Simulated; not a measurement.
# Polarisability and absorbance of two-dimensional AsN (model structure)

Wanted: the polarisability per area and the absorbance of a AsN (model structure) sheet. The structure is a model built here, which may or may not match a known phase.

Program: an electronic-structure code. Level of theory: DFT, PBE, plane-wave PAW, default files, scalar-relativistic, independent-particle optical response without local fields. Results are calculated unless marked as measured.

Most raw output is cut from this account.

## 1. The structure

The cell holds 2 atoms: 1 As and 1 N. Cell: a = 3.157 Å, b = 3.157 Å, c = 25.879 Å, α = 90.0°, β = 90.0°, γ = 60.0°. All P replaced by N in a single layer of AsP. Vacuum lies along c. The height across the vacuum is the one that the program set for its solve, not the one typed.

## 2. Relaxation

Spectra hang on bond lengths, so the cell is first brought to its minimum.

This step: DFT, PBE, plane-wave PAW, default files, scalar-relativistic, relaxation.

The input, input.yaml:

```yaml
crystal:
  lattice:
    - [3.15693449, 0.0, 0.0]
    - [1.57846725, 2.73398547, 0.0]
    - [0.0, 0.0, 17.21363121]
  atoms:
    - { symbol: As, position: [0.66666667, 0.66666667, 0.53019821] }
    - { symbol: "N", position: [0.0, 0.0, 0.46980179] }
  periodic: [true, true, false]
kpoints:
  mp_grid: { grid: [10, 10, 1] }
scf:
  occupations: { method: fermi_dirac, width: 0.05 }
hamiltonian:
  xc: pbe
  pseudopotentials: { kind: paw }
output:
  forces: true
  stress: true
relax:
  f_tol: 0.02
  max_steps: 50
  cell: {}
```

Launch:

```bash
> dft run input.yaml --threads 4 --pin off --max-ram 8192MiB --backend cpu --events-out ev --progress --plain --runs-dir out
```

It took 12 s on 4 threads of Intel Xeon Platinum 8488C (Sapphire Rapids), shared host; peak memory 0.61 GiB; 24 s of CPU time.

With the open boundary the program solves in a cell lengthened to 25.9 Å along the normal; volumes below are of that cell.

Step by step:

```tsv
step	energy less that of the first step (eV)	largest force component (eV/Å)	volume (Å³)
1	0.0000	1.7129	223.36
2	-0.2580	0.6941	210.35
3	-0.3177	0.1820	190.44
4	-0.3360	0.0009	198.63
5	-0.3369	0.0010	197.53
6*	-0.3332	0.0009	197.53
7	-0.3334	0.0001	197.14
8*	-0.3333	0.0002	197.14
```

Relaxation steps marked * repeat the geometry before them on a plane-wave basis chosen anew for their cell, so energy and pressure can jump there.

The run keeps the 6 symmetry operations that it works with, so distortions that break them were not tested.

```tsv
cell as run	before	after	change
a (Å)	3.157	2.966	-6.1 %
b (Å)	3.157	2.966	-6.1 %
```

The atoms that moved most (Å, along periodic axes as changes of fractional coordinates times the final cell, across vacuum about the mean position):

```tsv
atom	dx	dy	dz	length
As1	0.000	0.000	-0.045	0.045
N2	0.000	0.000	0.045	0.045
```

Final coordinates:

```xyz
2
Lattice="2.9658 0.0000 0.0000 1.4829 2.5685 0.0000 0.0000 0.0000 25.8793" Properties=species:S:1:pos:R:3
As    2.9658    1.7123    9.0820
N     0.0000    0.0000    8.1317
```

The relaxation ends with a largest force component of 1.5e-4 eV/Å.

## 3. Ground state and bands

First the ground state: is it a metal or has it a gap?

This step: DFT, PBE, plane-wave PAW, default files, scalar-relativistic, ground state.

The input, input.yaml:

```yaml
crystal:
  lattice:
    - [2.9658337853, -2.7e-09, 0.0]
    - [1.482916895, 2.5684874001, 0.0]
    - [0.0, 0.0, 25.8792834006]
  atoms:
    - { symbol: As, position: [0.6666666667, 0.6666666667, 0.3509363105] }
    - { symbol: "N", position: [0.0, 0.0, 0.3142146886] }
  periodic: [true, true, false]
kpoints:
  mp_grid: { grid: [10, 10, 1] }
  band_path:
    path:
      - [0.0, 0.0, 0.0]
      - [0.0, -0.5, 0.0]
      - [0.33333333, -0.33333333, 0.0]
      - [0.0, 0.0, 0.0]
    npoints: 20
scf:
  occupations: { method: fermi_dirac, width: 0.05 }
  n_extra_bands: 6
hamiltonian:
  xc: pbe
  pseudopotentials: { kind: paw }
output:
  forces: true
  stress: true
  populations: true
  write_bands: true
```

It took 2.5 s on 4 threads; peak memory 0.58 GiB.

This step gave:

```
free energy                  : -5238.8599 eV
Fermi energy                 : -5.613 eV
gap by band count            : 1.996 eV
electrons                    : 20
symmetry operations          : 6
gap on the k-mesh            : 1.996 eV
gap on the path              : 1.986 eV
least direct gap on the path : 2.598 eV
```

There is a gap, 1.99 eV on the path, so no carriers' term is needed.

The electronic bands at the labelled points (eV, zero at the Fermi level; v1 is the highest filled band, c1 the lowest empty one):

```tsv
point	v4	v3	v2	v1	c1	c2	c3	c4
Γ	-8.68	-2.55	-2.55	-1.42	1.58	4.38	5.36	5.40
halfway	-8.78	-5.62	-3.59	-1.05	2.06	4.38	5.91	6.05
M	-11.48	-4.67	-4.39	-2.27	0.96	4.67	6.11	8.27
halfway	-11.34	-6.32	-3.94	-2.20	1.77	4.84	5.60	8.85
K	-11.28	-7.54	-3.38	-2.33	1.73	4.26	6.67	10.42
halfway	-9.03	-5.50	-4.64	-1.04	2.82	4.52	5.05	6.39
Γ	-8.68	-2.55	-2.55	-1.42	1.58	4.38	5.36	5.40
```

## 4. Spectrum

With the density converged, the vertical transitions are summed over the zone.

This step: DFT, PBE, plane-wave PAW, default files, scalar-relativistic, independent-particle optical response without local fields.

input.yaml, the sections that differ from step 3:

```yaml
kpoints:
  mp_grid: { grid: [10, 10, 1] }
scf:
  occupations: { method: fixed }
output:
  optics:
    e_range: [0, 15]
    de: 0.05
    sigma: 0.05
    nscf_kmesh: { grid: [18, 18, 1] }
    bands: { spectra_wanted_up_to: 15 }
# crystal, hamiltonian: as in step 3
```

Wall time 13 s (4 threads); peak memory 1 GiB.

Read-outs, printed or worked out from the files:

```
static polarisability along x                         : 2.736 Å
onset (0.5 % absorbance, or the direct gap if higher) : 2.595 eV
strongest absorbance peak                             : 5.367 eV
peak absorbance                                       : 28.67 %
least direct gap on the mesh                          : 2.595 eV
bands summed                                          : 39
spectra valid up to                                   : 19.84 eV
program's estimate of the k-sum error in Im epsilon   : 0.07 %
electrons in the f-sum                                : 8.313
```

The absorbance of the free sheet, E ∥ x or y has structure finer than the step of the table below, so its rows give means over 0.5 eV, whole bins alone (the curve runs from 0 to 15 eV). Peaks (eV: height): 4.00: 13.4, 5.35: 27.9, 5.85: 24.7, 7.30: 13.6, 9.05: 14.4.

Table of absorbance of the free sheet, E ∥ x or y by photon energy; means over each step:

photon energy (eV), absorbance of the free sheet, E ∥ x or y (%) and a bar from the least value:
```
      2.0        0.0 
      2.5        1.3 ##
      3.0        4.3 ######
      3.5        6.5 #########
      4.0        8.5 ############
      4.5        2.5 ####
      5.0        3.5 #####
      5.5       20.7 ##############################
      6.0       20.2 #############################
      6.5       14.5 #####################
      7.0       10.9 ################
      7.5        9.2 #############
      8.0        7.3 ###########
      8.5        6.5 #########
      9.0        8.6 ############
      9.5        5.6 ########
     10.0        4.8 #######
     10.5        4.7 #######
     11.0        4.5 #######
     11.5        3.7 #####
     12.0        4.0 ######
     12.5        3.1 ####
     13.0        2.5 ####
     13.5        2.5 ####
     14.0        3.1 ####
     14.5        3.4 #####
```

The Im polarisability per area, E ∥ x or y has structure finer than the step of the table below, so its rows give means over 0.5 eV, whole bins alone (the curve runs from 0 to 15 eV). Peaks (eV: height): 4.00: 6.09, 5.35: 12.0, 5.85: 9.04, 9.05: 2.95.

The Im polarisability per area, E ∥ x or y by photon energy; means over each step:

```tsv
photon energy (eV)	Im polarisability per area, E ∥ x or y (Å)
2.0	0
2.5	0.819
3.0	2.38
3.5	3.14
4.0	3.79
4.5	0.883
5.0	1.16
5.5	7.78
6.0	6.83
6.5	4.15
7.0	2.76
7.5	2.15
8.0	1.56
8.5	1.30
9.0	1.66
9.5	0.982
10.0	0.786
10.5	0.735
11.0	0.674
11.5	0.520
12.0	0.546
12.5	0.397
13.0	0.309
13.5	0.292
14.0	0.353
14.5	0.380
```

Table of Re polarisability per area, E ∥ x or y by photon energy:

photon energy (eV), Re polarisability per area, E ∥ x or y (Å) and a bar from the least value:
```
      0.0        2.7 ####################
      0.5        2.8 #####################
      1.0        2.9 #####################
      1.5        3.1 ######################
      2.0        3.5 ########################
      2.5        5.1 ##############################
      3.0        3.8 #########################
      3.5        4.1 ##########################
      4.0        1.1 ##############
      4.5        2.1 ##################
      5.0        4.7 ############################
      5.5        1.9 #################
      6.0       -1.8 ##
      6.5       -1.9 #
      7.0       -2.2 
      7.5       -2.0 #
      8.0       -1.1 #####
      8.5       -1.4 ###
      9.0       -0.2 ########
      9.5       -1.4 ###
     10.0       -1.0 #####
     10.5       -1.0 #####
     11.0       -1.0 #####
     11.5       -0.9 ######
     12.0       -0.8 ######
     12.5       -0.7 ######
     13.0       -0.6 #######
     13.5       -0.5 #######
     14.0       -0.5 #######
     14.5       -0.5 #######
     15.0       -0.5 #######
```

## 5. Static response with local fields

A static field by perturbation theory: the induced potential is included, and the Born charges come with it.

This step: DFT, PBE, plane-wave PAW, default files, scalar-relativistic, static field response by perturbation theory with local fields.

input.yaml, as its differences from that of step 4:

```diff
@@ -16,8 +16,2 @@
   pseudopotentials: { kind: paw }
-output:
-  optics:
-    e_range: [0, 15]
-    de: 0.05
-    sigma: 0.05
-    nscf_kmesh: { grid: [18, 18, 1] }
-    bands: { spectra_wanted_up_to: 15 }
+dielectric: {}
```

Wall time 14 s (4 threads); peak memory 0.89 GiB; 49 s of CPU time.

This step gave:

| Quantity | Value |
| --- | --- |
| static polarisability along x | 2.561 Å |

Polarisability per area with local fields (Å):

```
2.56 0.00 0.00
0.00 2.56 0.00
0.00 0.00 0.25
```

Diagonal elements. Born, by row:

```tsv
atom	Z*xx (e)	Z*yy (e)	Z*zz (e)
As1	2.578	2.578	0.18
N2	-2.578	-2.578	-0.18
```

The principal values of the polarisability per area with local fields are 0.25, 2.56 and 2.56 Å.

## 6. Outcome

```json
{
  "gap on the path": "1.99 eV",
  "least direct gap on the path": "2.60 eV",
  "static polarisability along x": "2.74 Å",
  "onset (0.5 % absorbance, or the direct gap if higher)": "2.59 eV",
  "strongest absorbance peak": "5.37 eV",
  "peak absorbance": "28.7 %",
  "static polarisability along x (static response with local fields)": "2.56 Å"
}
```

At this level (PBE, independent particles) the AsN sheet has a static in-plane polarisability of 2.74 Å (2.56 Å with local fields) and absorbs 0.0 % of green light at normal incidence. The gap is indirect (1.99 eV), so absorption without phonons can begin only at the direct gap of 2.60 eV. Lines 0.05 eV wide carry a tail of absorption under the direct gap, past the threshold already at 2.55 eV. In the base run the highest peak of the absorbance is 28.7 % of normally incident light, at 5.37 eV (E ∥ x, up to 15 eV). With local fields and the functional's kernel the static response is 2.56 against 2.74 for independent particles (-6 %). In the base spectrum excitons and phonon-assisted transitions are missing, and so are local fields; PBE gaps are as a rule too small, which pulls the onset down and the polarisability up. In the base run ε includes the program's bounded estimate of what the bands above those summed add. In the base run the cell is 25.9 Å high, and the in-plane polarisability is (ε − 1) times that height over 4π; a run in another cell uses its own height.

[Logs are printed without paths, hosts, clocks, repeated set-up lines and the standing remarks that a program may print on its own settings, such as how far it seeks lower states.]

[Hosts, paths, dates, database ids (printed as entryN), source tags and the programs' standing remarks are cut or masked in the printed files.]
